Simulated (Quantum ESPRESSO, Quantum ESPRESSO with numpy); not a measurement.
# Calculated records

### Band extrema and thermoelectric coefficients of H

The structure is tetragonal, space group I4/mmm (No. 139). Conventional cell: a = 3.405 Å, b = 3.405 Å, c = 4.368 Å, α = 90.00°, β = 90.00°, γ = 90.00°. H has 1 H at 0.76 Å nearest.

```
H
1.0
    -1.70229    1.70229    2.18394
     1.70229   -1.70229    2.18394
     1.70229    1.70229   -2.18394
H
2
Direct
  0.91319 0.91319 0.00000
  0.08681 0.08681 0.00000
```

```yaml
method: DFT PBEsol, scalar-relativistic, plane waves, PseudoDojo stringent norm-conserving pseudopotentials
program: Quantum ESPRESSO 7.5 and Quantum ESPRESSO with numpy post-processing
settings_of_one_run: cutoff 72 Ry, 8×8×8 k-mesh, fixed occupations, SCF threshold 1.00e-11 Ry
cost: 8 runs, 49 s in all on 4 MPI ranks of Arm Neoverse V2, shared host (the runs of this entry)
notes: Semilocal functionals usually give gaps that are too small, and light masses that are too light along with them.
gap: 8.813 eV, indirect
valence_band_maximum: M
conduction_band_minimum: N
electron_masses_m: 0.489, 1.07, 1.39
electron_valleys: 4
hole_masses_m: 1.29, 6.83, 6.83
seebeck_coefficient_at_300_k_n_type_1e19_cm_minus3_x_y_z: -402, -402, -403 µV/K
seebeck_coefficient_at_300_k_p_type_1e19_cm_minus3_x_y_z: 477, 477, 465 µV/K
```

H has an indirect gap of 8.81 eV at this level, from M to N, with conductivity masses of 0.81 mₑ (from the curvature) for electrons and 2.8 mₑ for holes. The conduction valley is anisotropic: its heaviest mass is 2.8 times its lightest.

[Launcher and loader lines and one remark on files are left out of these logs.]

[Logs are printed without paths, hosts, clocks, repeated set-up lines and the standing remarks that a program may print on its own settings, such as how far it seeks lower states.]

[Hosts, paths, dates, database ids (printed as entryN), source tags and the programs' standing remarks are cut or masked in the printed files.]
